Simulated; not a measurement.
**Cost against accuracy in the optics of CdSe**

How far do the settings move the optical read-outs of CdSe?

Main program and level: unnamed code; DFT, PBE, plane-wave PAW, default files, scalar-relativistic, independent-particle optical response without local fields.

### Step 1. The structure

It takes space group F-43m (No. 216, cubic). The conventional cell has a = 6.141 Å, b = 6.141 Å, c = 6.141 Å, α = 90.00°, β = 90.00°, γ = 90.00°. Nearest to Cd lie 4 Se at 2.66 Å. Se has 4 Cd at 2.66 Å nearest. Farther neighbours and most contacts between anions are not listed.

### Step 2. Spectrum

With the density converged, the vertical transitions are summed over the zone.

input.yaml

```yaml
crystal:
  lattice:
    - [0.0, 3.0702711986, 3.0702711986]
    - [3.0702711986, 0.0, 3.0702711986]
    - [3.0702711986, 3.0702711986, 0.0]
  atoms:
    - { symbol: Cd, position: [0.0, 0.0, 0.0] }
    - { symbol: Se, position: [0.25, 0.25, 0.25] }
kpoints:
  mp_grid: { grid: [6, 6, 6] }
scf:
  occupations: { method: fixed }
hamiltonian:
  xc: pbe
  pseudopotentials: { kind: paw }
output:
  optics:
    e_range: [0, 20]
    de: 0.05
    sigma: 0.1
    nscf_kmesh: { grid: [8, 8, 8] }
    bands: { spectra_wanted_up_to: 20 }
```

Started as:

```bash
$ dft run input.yaml --threads 4 --pin off --max-ram 8192MiB --backend cpu --events-out ev --progress --plain --runs-dir out
```

Numbers of over 12 decimals in the logs are rounded to 6 here.

What it wrote:

```text
[...]
Crystal: 2 atoms, lattice volume = 57.884 Å³
Basis set: ecut = 420 eV, 1139 PW (Γ)
Bands: 22, of which v1, the nominal top of the filled ones, is band 18 counted from 1 (17 counted from 0)
[...]
Space group: F-43m (ITA 216), of the structure as read, at distance tolerance 3.9e-5 Å
k-points: 16 of 216 (time reversal used)
[...]
preconditioner: auto → none  [insulator: Δε(μ)=0.536 eV  Ē_g=12.030 eV  n_scr=14 (ndim 8)  ℏωp=20.7 eV  f_vac=0.215  ε∞_Penn≈4.0]
[...]
SCF 1 converged in 8 iterations: F = -13724.786129 eV  dr2 = 1.27e-12
[...]
SCF converged after 8 iterations
Free energy (F): -13724.786129 eV
[...]
Fermi energy:    7.074211 eV
[...]
(head of the table of spectra)
# eps_inf(xx yy zz) = 8.307376 8.307376 8.307376
# eps_inf_bands = all
# eps_inf_summed_bands(xx yy zz) = 8.225821 8.225821 8.225821
# eps_inf_completed(xx yy zz) = 8.307376 8.307376 8.307376
# k_sum = mesh_cells
# eps2_relative_error = 0.0020
# eps_inf_relative_error = 0.0038
# f_sum_n_eff(xx yy zz) = 14.999046 14.999046 14.999046 of n_electrons = 36.000000
# f_sum_n_eff_momentum_only(xx yy zz) = 10.678792 10.678792 10.678792
# n_bands = 46
# n_bands_set_by = photon_energy
# valid_up_to_ev = 31.339539
# evaluated_top_ev = 136.850000
# all_electron_strengths = true
# band_completion = completed
# lanczos_steps = 6
# wanted_up_to_ev = 20.000000
# change_inside_cells = 0.0006 (estimated)
```

The job ended after 12 s (4 threads of Arm Neoverse V1, shared host; peak memory 0.73 GiB).

This step gave:

| Quantity | Value |
| --- | --- |
| electronic dielectric constant ε∞, mean over x, y and z (by symmetry where fewer were run) | 8.307 |
| absorption onset, first axis (α over 10⁴ cm⁻¹, or the direct gap if that lies higher) | 0.6313 eV |
| main peak of Im epsilon, first axis | 5.142 eV |
| centre of weight of the strongest loss peak in the window | 14.82 eV |
| photocurrent from vertical transitions in a film 500 nm thick on a perfect mirror (two passes), AM1.5G, no front reflection, all carriers collected | 60.99 mA/cm² |
| least direct gap on the mesh | 0.5485 eV |
| bands summed | 46 |
| spectra valid up to | 31.34 eV |
| program's estimate of the k-sum error in Im epsilon | 0.2 % |
| electrons in the f-sum | 15.00 |

The Im ε, any direction has structure finer than the step of the table below, so its rows give means over 0.5 eV, whole bins alone (the curve runs from 0 to 20 eV). Peaks (eV: height): 3.15: 7.59, 5.15: 12.4, 6.65: 8.84.

Im ε, any direction against photon energy; means over each step:

| photon energy (eV) | Im ε, any direction |
| --- | --- |
| 0.5 | 0.454 |
| 1.0 | 1.77 |
| 1.5 | 2.09 |
| 2.0 | 2.42 |
| 2.5 | 3.13 |
| 3.0 | 5.92 |
| 3.5 | 6.45 |
| 4.0 | 5.32 |
| 4.5 | 5.14 |
| 5.0 | 9.30 |
| 5.5 | 9.00 |
| 6.0 | 5.83 |
| 6.5 | 6.77 |
| 7.0 | 7.45 |
| 7.5 | 5.98 |
| 8.0 | 3.50 |
| 8.5 | 2.29 |
| 9.0 | 1.68 |
| 9.5 | 1.46 |
| 10.0 | 1.42 |
| 10.5 | 1.48 |
| 11.0 | 1.35 |
| 11.5 | 1.17 |
| 12.0 | 0.790 |
| 12.5 | 0.718 |
| 13.0 | 0.805 |
| 13.5 | 0.725 |
| 14.0 | 1.06 |
| 14.5 | 0.798 |
| 15.0 | 0.640 |
| 15.5 | 0.574 |
| 16.0 | 0.550 |
| 16.5 | 0.492 |
| 17.0 | 0.609 |
| 17.5 | 0.420 |
| 18.0 | 0.303 |
| 18.5 | 0.356 |
| 19.0 | 0.443 |
| 19.5 | 0.481 |

### Step 3. Spin-orbit coupling

Spin-orbit coupling splits p, d and f bands, most on heavy atoms, and doubles the states to solve for.

This step: DFT, PBE, plane-wave PAW, default files, with spin-orbit coupling, independent-particle optical response without local fields.

input.yaml: that of step 2 with these lines changed.

```diff
@@ -14,3 +14,6 @@
   xc: pbe
-  pseudopotentials: { kind: paw }
+  pseudopotentials: { kind: paw_fr }
+magnetization:
+  noncollinear: true
+  spin_orbit: true
 output:
```

What it wrote:

```text
[...]
Crystal: 2 atoms, lattice volume = 57.884 Å³
Basis set: ecut = 420 eV, 1139 PW (Γ)
Bands: 44, of which v1, the nominal top of the filled ones, is band 36 counted from 1 (35 counted from 0)
[...]
k-points: 16 of 216 (time reversal used)
[...]
SCF 1 converged in 10 iterations: F = -13727.639904 eV  dr2 = 2.69e-13
[...]
SCF converged after 10 iterations
Magnetization: |M| = 0.0000 μB,  M = (+0.0000, +0.0000, +0.0000) μB
[...]
Free energy (F): -13727.639904 eV
[...]
Fermi energy:    7.194342 eV
[...]
(head of the table of spectra)
# eps_inf(xx yy zz) = 8.446657 8.446657 8.446657
# eps_inf_bands = all
# eps_inf_summed_bands(xx yy zz) = 8.363275 8.363275 8.363275
# eps_inf_completed(xx yy zz) = 8.446657 8.446657 8.446657
# k_sum = mesh_cells
# eps2_relative_error = 0.0018
# eps_inf_relative_error = 0.0038
# f_sum_n_eff(xx yy zz) = 14.876214 14.876214 14.876214 of n_electrons = 36.000000
# f_sum_n_eff_momentum_only(xx yy zz) = 10.631634 10.631634 10.631634
# n_bands = 91
# n_bands_set_by = photon_energy
# valid_up_to_ev = 31.251937
# evaluated_top_ev = 136.800000
# all_electron_strengths = true
# band_completion = completed
# lanczos_steps = 6
# wanted_up_to_ev = 20.000000
# change_inside_cells = 0.0005 (estimated)
```

The job ended after 80 s (4 threads; peak memory 1.5 GiB; 5.2 min of CPU time).

Numbers from this step:

- electronic dielectric constant ε∞, mean over x, y and z (by symmetry where fewer were run): 8.447
- absorption onset, first axis (α over 10⁴ cm⁻¹, or the direct gap if that lies higher): 0.5762 eV
- main peak of Im epsilon, first axis: 5.141 eV
- centre of weight of the strongest loss peak in the window: 14.77 eV
- photocurrent from vertical transitions in a film 500 nm thick on a perfect mirror (two passes), AM1.5G, no front reflection, all carriers collected: 62.51 mA/cm²
- least direct gap on the mesh: 0.4302 eV
- bands summed: 91
- spectra valid up to: 31.25 eV
- program's estimate of the k-sum error in Im epsilon: 0.18 %
- electrons in the f-sum: 14.88

The Im ε has structure finer than the step of the table below, so its rows give means over 0.5 eV, whole bins alone (the curve runs from 0 to 20 eV). Peaks (eV: height): base run 3.15: 7.59, 5.15: 12.4, 6.65: 8.84; spin-orbit coupling 3.25: 7.17, 5.15: 12.5, 6.60: 9.07.

The runs together. Table of Im ε by photon energy; means over each step:

| photon energy (eV) | base run | spin-orbit coupling |
| --- | --- | --- |
| 0.5 | 0.454 | 0.680 |
| 1.0 | 1.77 | 1.73 |
| 1.5 | 2.09 | 2.09 |
| 2.0 | 2.42 | 2.44 |
| 2.5 | 3.13 | 3.20 |
| 3.0 | 5.92 | 5.87 |
| 3.5 | 6.45 | 6.44 |
| 4.0 | 5.32 | 5.32 |
| 4.5 | 5.14 | 5.16 |
| 5.0 | 9.30 | 9.37 |
| 5.5 | 9.00 | 9.06 |
| 6.0 | 5.83 | 5.75 |
| 6.5 | 6.77 | 7.02 |
| 7.0 | 7.45 | 6.83 |
| 7.5 | 5.98 | 6.13 |
| 8.0 | 3.50 | 3.54 |
| 8.5 | 2.29 | 2.29 |
| 9.0 | 1.68 | 1.71 |
| 9.5 | 1.46 | 1.50 |
| 10.0 | 1.42 | 1.43 |
| 10.5 | 1.48 | 1.50 |
| 11.0 | 1.35 | 1.33 |
| 11.5 | 1.17 | 1.12 |
| 12.0 | 0.790 | 0.832 |
| 12.5 | 0.718 | 0.754 |
| 13.0 | 0.805 | 0.739 |
| 13.5 | 0.725 | 0.849 |
| 14.0 | 1.06 | 0.952 |
| 14.5 | 0.798 | 0.798 |
| 15.0 | 0.640 | 0.652 |
| 15.5 | 0.574 | 0.589 |
| 16.0 | 0.550 | 0.548 |
| 16.5 | 0.492 | 0.526 |
| 17.0 | 0.609 | 0.566 |
| 17.5 | 0.420 | 0.421 |
| 18.0 | 0.303 | 0.333 |
| 18.5 | 0.356 | 0.371 |
| 19.0 | 0.443 | 0.446 |
| 19.5 | 0.481 | 0.474 |

ε∞ goes from 8.31 to 8.45, the least direct gap goes from 0.548 to 0.430 eV, the onset goes from 0.631 to 0.576 eV and the main peak stays at 5.14 eV, at 6.8 times the base run's time.

### Step 4. Summary of results

* electronic dielectric constant ε∞, mean over x, y and z (by symmetry where fewer were run) (independent particles): 8.31
* absorption onset, first axis (α over 10⁴ cm⁻¹, or the direct gap if that lies higher): 0.631 eV
* main peak of Im epsilon, first axis: 5.14 eV
* centre of weight of the strongest loss peak in the window, first axis: 14.8 eV
* photocurrent from vertical transitions in a film 500 nm thick on a perfect mirror (two passes), AM1.5G, no front reflection, all carriers collected: 61.0 mA/cm²

ε∞ moves in “spin-orbit coupling” (+2 %). The absorption coefficient passes 10⁴ cm⁻¹ at 0.63 eV, in the infrared, so it absorbs across the visible. Excitons and phonon-assisted transitions are missing, and so are local fields; PBE gaps are as a rule too small, which pulls the onset down and ε∞ up. In the base run ε includes the program's bounded estimate of what the bands above those summed add.

[Logs are printed without paths, hosts, clocks, repeated set-up lines and the standing remarks that a program may print on its own settings, such as how far it seeks lower states.]

[Hosts, paths, dates, database ids (printed as entryN), source tags and the programs' standing remarks are cut or masked in the printed files.]
